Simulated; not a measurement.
# Au_Zn (−1) in a 72-atom cell of ZnO (P6_3mc), part 2 of 2

How does the lattice of ZnO (P6_3mc) respond to Au_Zn at charge −1, and which states lie at the filling edge? The model is a cell of 72 host atoms with 1 Zn taken out and 1 Au put in.

Plane-wave PAW DFT, r2SCAN; relaxation and single points of a defect supercell at fixed charge in a uniform background.

So far: Starting point; Geometry, r2SCAN.

### 2. Geometry, r2SCAN (continued)

Level of this step: plane-wave PAW DFT, r2SCAN; relaxation of all atoms of a defect supercell at fixed charge in a uniform background; PAW set soft_1.

Relaxation path:

```tsv
step	energy less that of the first step (eV)	largest force component (eV/Å)
1	0.0000	6.9436
2	-3.2518	2.8273
3	-4.5747	0.3559
4	-4.6661	0.2674
5	-4.7330	0.3186
6	-4.7993	0.3409
7	-4.8397	0.5542
8	-4.9738	0.2431
9	-4.9541	0.8351
10	-4.9987	0.0596
11	-5.0013	0.0248
12	-5.0014	0.0153
```

Relaxation step 9 was tried and not accepted.

The atoms that moved most (Å, from the sites as typed, ahead of the random displacement):

```tsv
atom	dx	dy	dz	length
Au38	-0.009	0.572	0.409	0.703
O40	-0.001	-0.160	0.377	0.410
O43	0.002	0.284	-0.290	0.406
Zn41	0.005	-0.022	-0.209	0.211
O11	-0.118	-0.085	-0.074	0.163
O35	0.107	-0.078	-0.073	0.152
Zn13	-0.088	-0.085	0.031	0.126
Zn37	0.090	-0.083	0.029	0.126
```

The largest force component ends at 0.0153 eV/Å, within the tolerance of 0.02 eV/Å. The energy fell by 5.00 eV, counted from the randomly displaced start.

Neighbours of Au38 at the end:

```tsv
atom	distance (Å)
O43	2.064
O40	2.079
Zn45	2.572
O11	2.597
O35	2.597
Zn46	2.790
Zn70	2.795
O48	3.204
O72	3.214
Zn13	3.221
Zn37	3.229
```

### 3. Levels and charges at this geometry

The relaxed structure is kept and the sampling changed to a 2×2×2 shifted mesh. This run also reports how far each state near the gap is spread.

The sampling is now a 2×2×2 shifted mesh.

File qm1.point/input.yaml:

```yaml
crystal:
  checkpoint: "../qm1.relax.run"
  host: checkpoint
total_charge: -1
basis:
  ecutwfc: 500
  xc_grid: 2
hamiltonian:
  xc: r2scan
  pseudopotentials: { kind: paw, paw: { folder: soft_1 } }
kpoints:
  mp_grid: { grid: [2, 2, 2], shift: [0.5, 0.5, 0.5] }
scf:
  occupations: { method: fermi_dirac, width: 0.01 }
  max_iter: 100
output:
  forces: true
  eigenvalues: true
  charged_corrections:
    epsilon: [5.3, 5.3, 5.34]
    static_epsilon: [10.07, 10.07, 10.93]
    defect_position: [0.444444, 0.555556, 0.500209]
  eigenstates: { localisation: true }
  populations: true
  band_densities: [{ bands: [v1, v1] }, { bands: [c1, c1] }]
  write_density: true
  write_potential: true
  volumetric_format: npy
checkpoint:
  read: "../qm1.relax.run"
  write: "../qm1.point.run"
  compress: false
  write_wavefunctions: false
  write_every: 100000
```

Started as:

```
$ dft run input.yaml --threads 4 --pin off --max-ram 15073MiB --backend cpu --events-out ev --progress --plain --runs-dir out
```

Numbers of over 12 decimals in the logs are rounded to 6 here.

Log:

```text
[...]
crystal.checkpoint: the structure is that of <dir>, a `relax` run, at its step 12: its result, under r2scan at a charge of -1 e; 72 atoms read, 0 with a starting moment; crystal.structure_sha256 for this input is
[...]
Crystal: 72 atoms, lattice volume = 850.248 Å³
Basis set: ecut = 500 eV, 21561 PW (Γ), exchange–correlation on 144×144×160 points (8 copies of the dense FFT grid, shifted against one another)
Bands: 400, of which v1, the nominal top of the filled ones, is band 328 counted from 1 (327 counted from 0)
Symmetry: 1 space group operations
[...]
k-points: 4 of 8 (time reversal used)
[...]
Stability of the state it starts from, as read at its close in the unpolarized treatment: not read negative (Ritz values of 1 − χ₀K, real part plus size of imaginary part, from 1.0 to 1.6, by its mixing steps under no symmetry)
[...]
SCF iter   7: F=-150044.221442 eV  HF=-150044.221442 eV  |F-HF|=9.84e-9  |Δ(HF+E_count)|=   1.03e-7  Δρ=3.38e-6  dr2=9.20e-8  dr2_τ=5.30e-9  ethr=1.52e-11  ⟨swp⟩=11.8  Hψ=12566  notcnv=0
SCF 1 converged in 7 iterations: F = -150044.221442 eV  dr2 = 9.20e-8
[...]
SCF converged after 7 iterations
Free energy (F): -150044.221442 eV
[...]
Internal energy: -150044.221442 eV  (E = F + TS)
E sigma→0 (E₀):  -150044.221442 eV
Fermi energy:    8.474677 eV
[...]
--- Forces (eV/Å), atoms counted from 1 ---
  atom   1  Zn    -0.01031023     0.00492581     0.00451345
  atom   2  Zn     0.00738364    -0.01362298     0.00516385
  [... 6 atoms left out ...]
  atom   9  Zn    -0.01518279     0.00515466    -0.00442965
  [... 1 atom left out ...]
  atom  11  O      0.02153146     0.01749487    -0.00256663
  [... 2 atoms left out ...]
  atom  14  Zn    -0.00238114     0.00073890     0.01550987
  [... 15 atoms left out ...]
  atom  30  Zn     0.00636446    -0.01160302     0.01328376
  [... 2 atoms left out ...]
  atom  33  Zn    -0.00605585     0.00443442     0.00306397
  [... 1 atom left out ...]
  atom  35  O     -0.00781847     0.00341784    -0.00952680
  [... 2 atoms left out ...]
  atom  38  Au     0.02607773     0.03085176     0.04506535
  [... 1 atom left out ...]
  atom  40  O     -0.00096646    -0.00733223    -0.03301424
  [... 2 atoms left out ...]
  atom  43  O     -0.04196443    -0.07091916    -0.03024449
  [... 18 atoms left out ...]
  atom  62  Zn     0.01611230    -0.00052829     0.01110207
  [... 10 atoms left out ...]
  max |Σ_I F_I| component: 1.11e-2 eV/Å
[...]
F Makov-Payne    = n/a  (the rows are of the electrons' constant alone; dft place-levels tells what screens the charge)
[...]
--- Band table (eV) ---
[...]
[... further k-points left out ...]
--- Löwdin populations: 72 sites ---
  site symbol       q [e]
     0     Zn     10.5217
     1     Zn     10.5198
  [... 6 atoms left out ...]
     8     Zn     10.5184
  [... 1 atom left out ...]
    10      O      7.3100
  [... 2 atoms left out ...]
    13     Zn     10.5184
  [... 15 atoms left out ...]
    29     Zn     10.5155
  [... 2 atoms left out ...]
    32     Zn     10.5185
  [... 1 atom left out ...]
    34      O      7.3100
  [... 2 atoms left out ...]
    37     Au     18.4890
  [... 1 atom left out ...]
    39      O      7.2032
  [... 2 atoms left out ...]
    42      O      7.1920
  [... 18 atoms left out ...]
    61     Zn     10.5185
  [... 10 atoms left out ...]
  spilling = 0.009165 (of n_electrons = 656.000000)
--- Band densities, each state counted as filled ---
  window                                       electrons  max residual (eV)  cut levels
  bands: [v1, v1]                               2.000000            8.5e-10           0
  bands: [c1, c1]                               2.000000             2.1e-4           0
```

Wall time 3.6 min (4 threads of Arm Neoverse V1, shared host); peak memory 7.5 GiB.

Under r2SCAN at a 2×2×2 shifted mesh the largest force component on this structure is 0.07 eV/Å.

From eigenstates.tsv, first k-point; energies on the run's zero. The participation number counts the atoms that a state is spread over, of 72; bands count from 0.

```tsv
spin	band	energy (eV)	occupation	participation	largest share on	share
both	322	6.810	2.00	50.1	Au38	0.06
both	323	6.886	2.00	44.3	O11	0.07
both	324	6.957	2.00	16.9	Au38	0.18
both	325	7.189	2.00	8.8	Au38	0.29
both	326	7.294	2.00	8.5	O11	0.21
both	327	7.689	2.00	6.9	Au38	0.32
both	328	9.769	0.00	68.8	Au38	0.03
both	329	10.607	0.00	65.1	Au38	0.03
both	330	10.679	0.00	62.7	Au38	0.04
both	331	10.984	0.00	64.1	Au38	0.04
both	332	11.483	0.00	49.4	Au38	0.06
```

Under r2SCAN at the first k-point of a 2×2×2 shifted mesh, the highest filled state is spread over 7 of 72 atoms, and the lowest empty one, 2.08 eV above it, is spread over 69 of 72 atoms.

Valence electrons by atom (Löwdin), nearest atoms first, with the excess over far atoms of the same element, which can also hold differences between inequivalent host sites (the log counts sites from 0):

```tsv
atom	distance from the centre (Å)	electrons	excess
Au38	0.70	18.489	-
O35	2.12	7.310	-0.013
O11	2.13	7.310	-0.013
O43	2.34	7.192	-0.131
O40	2.36	7.203	-0.119
Zn9	3.19	10.518	-0.002
Zn62	3.19	10.518	-0.002
Zn33	3.19	10.519	-0.002
```

Smooth density of the highest filled band in the bc plane at fractional x = 0.444, through the centre, with atoms of Zn and O and Au within 0.45 Å of it.

Ten steps, logarithmic in the rise over the least value, from '_' (0.00 Å⁻³) to '@' (0.30 Å⁻³), each cell a mean:
```
____________..______________....______________________
______________________________________________________
______________________________________________________
__________________________..::::..____________________
__________________________::++++==..______________..__
..________________________::##@@**::____________::--::
..______..::::::______..--**%%##==..__..____--++++++--
..______::------..____..--**##==__..::::..__++##**==--
______________..________..::::==----++++--__::++--____
____________________________**@@@@**####==::__________
__________......__________..==@@@@####**==::__..::..__
________..++**==..________--##@@%%**==----..::++**==..
________..==++--____::::..::**##==++--....__..==++--..
____________________..::..__::--..____....____________
______________________....__________..::..____________
____________________________________......____________
______________________________________________________
____________..________________________________________
__________..==--______________::::____________________
________..----::__________::====--..__________......__
________....______________..::..______________________
______________________________________________________
______________________________________________________
__________....______________....________________..____
```
Columns run along b (9.7 Å), rows up along c (10.4 Å). Atoms in or near the plane, at fractional coordinates: Zn at (0.22, 0.00), O at (0.22, 0.19), Zn at (0.22, 0.50), O at (0.22, 0.69), Zn at (0.55, 0.99), O at (0.55, 0.18), Au at (0.62, 0.54), O at (0.54, 0.73), Zn at (0.89, 0.00), O at (0.89, 0.18), Zn at (0.89, 0.50), O at (0.89, 0.69).

Smooth density of the lowest empty band in the bc plane at fractional x = 0.444, through the centre, with atoms of Zn and O and Au within 0.45 Å of it.

Ten steps, logarithmic in the rise over the least value, from '0' (0.000 Å⁻³) to '9' (0.061 Å⁻³), each cell a mean:
```
111223322111223422111223422
111233332101233332111133332
111233332111234432211233432
222333333222333333333333332
333321122333334332333321112
233213311333246631233213420
132147751221169961122126861
122147751121158840122026762
122124421121113552011103431
222221112222247994411121122
322332212222235887621232223
212224521211103676411224532
101112321110002346520112322
000122211010000134300012221
111122211001111222100012322
222222211112211121111122222
333321112233221112222221122
333212211233211111333212211
232146641232135641233126751
122158862122147862232147872
122125531222136641232125641
232211112222211111233221112
333332223322321123333332123
222324522222323423222333523
```
Columns run along b (9.7 Å), rows up along c (10.4 Å). Atoms in or near the plane, at fractional coordinates: Zn at (0.22, 0.00), O at (0.22, 0.19), Zn at (0.22, 0.50), O at (0.22, 0.69), Zn at (0.55, 0.99), O at (0.55, 0.18), Au at (0.62, 0.54), O at (0.54, 0.73), Zn at (0.89, 0.00), O at (0.89, 0.18), Zn at (0.89, 0.50), O at (0.89, 0.69).

Valence density in the bc plane at fractional x = 0.444, through the centre, with atoms of Zn and O and Au within 0.45 Å of it. It is the smooth field of the valence electrons, not physical close to the nuclei.

Values in e/Å³, 13 rows by 16 columns, each cell a mean:
```
 0  0  1  6  2  0  0  0  7  7  0  0  0  2  9  1
 0  0  0  0  0  0  0  0  0  0  0  0  0  0  0  0
 0  0  0  0  0  0  0  0  1  1  0  0  0  0  0  0
 0  0  1  4  2  0  0  1  5  3  0  0  0  2  5  1
 0  0  1  3  2  0  0  0  1  1  1  0  0  1  3  1
 0  0  0  2  1  0  0  0  1  7  6  1  0  1  3  1
 0  0  1 17  7  0  0  0  1  5  4  1  0  4 20  2
 0  0  0  1  1  0  0  0  0  0  0  0  0  0  1  0
 0  0  0  0  0  0  0  0  0  0  0  0  0  0  0  0
 0  0  0  1  1  0  0  0  1  1  0  0  0  1  1  0
 0  0  1  6  3  0  0  1  4  4  1  0  0  2  6  2
 0  0  0  1  1  0  0  0  1  1  0  0  0  1  1  0
 0  0  1 15  5  0  0  0  7  7  0  0  0  3 14  1
```
Columns run along b (9.7 Å), rows up along c (10.4 Å). Atoms in or near the plane, at fractional coordinates: Zn at (0.22, 0.00), O at (0.22, 0.19), Zn at (0.22, 0.50), O at (0.22, 0.69), Zn at (0.55, 0.99), O at (0.55, 0.18), Au at (0.62, 0.54), O at (0.54, 0.73), Zn at (0.89, 0.00), O at (0.89, 0.18), Zn at (0.89, 0.50), O at (0.89, 0.69).

From the caveats of place-levels on the r2SCAN run of this state at a 2×2×2 shifted mesh, each cut to its opening words:

- charge −1: it parts from the run at its places by a charge that spreads by about 1.6 Å along one vector (1.5 Å or more is wide), by its potential at epsilon [5.3, 5.3, [...]
- charge −1: its displacements don't fall off away from the defect: farther atoms stand 0.03 Å off the host's places

### 4. Results

```json
{
  "charge": "−1",
  "total moment": "none, the run has no spin polarisation",
  "energy gained in the first finished relaxation of this state as set up": "5.00 eV, from the randomly displaced start",
  "largest displacement from the ideal sites": "0.70 Å",
  "neighbours of Au38": "O 2.06, O 2.08, Zn 2.57, O 2.60, O 2.60, Zn 2.79, Zn 2.80 Å",
  "move of Au38 off its site": "0.70 Å",
  "highest filled state at the first k-point": "spread over 7 of 72 atoms",
  "lowest empty state at the first k-point": "2.08 eV above it, spread over 69 of 72 atoms"
}
```

At charge −1 the cell relaxes by 5.00 eV from its start (a figure that depends in part on that start) in its first finished relaxation; after the last one (r2SCAN) atoms stand up to 0.70 Å from the ideal sites; at the first k-point the highest filled state is spread over 7 of 72 atoms and the lowest empty one lies 2.08 eV above it. place-levels (r2SCAN) holds charge −1 at 0 μB, and puts (0/−1) at 0.72 eV above the valence top, with a gap of 1.23 eV. The energy fell by 5.001 eV from the randomly displaced start; against the sites as typed, Au38 ends farthest off, by 0.70 Å. Au38 ends 0.70 Å from where it was put, so the defect's name tells the start alone. Against a neutral run at the same places, place-levels reads the difference in charge as wide (1.57 Å where it is widest against the cell, wide from 1.46 Å); the carrier so read can be that of either run. Keep in mind: r2SCAN makes the gap too small and tends to spread out bound carriers; spin–orbit coupling, which can matter with heavy atoms, is left out.

[Logs are printed without paths, hosts, clocks, repeated set-up lines and the standing remarks that a program may print on its own settings, such as how far it seeks lower states.]

[Hosts, paths, dates, database ids (printed as entryN), source tags and the programs' standing remarks are cut or masked in the printed files.]

[A defect's name tells the site on which it was built; relaxed atoms can leave that site.]

[For some hosts the program warned that the k-mesh of the response run may be too coarse for force constants and the static dielectric constant; such warnings are not shown here.]
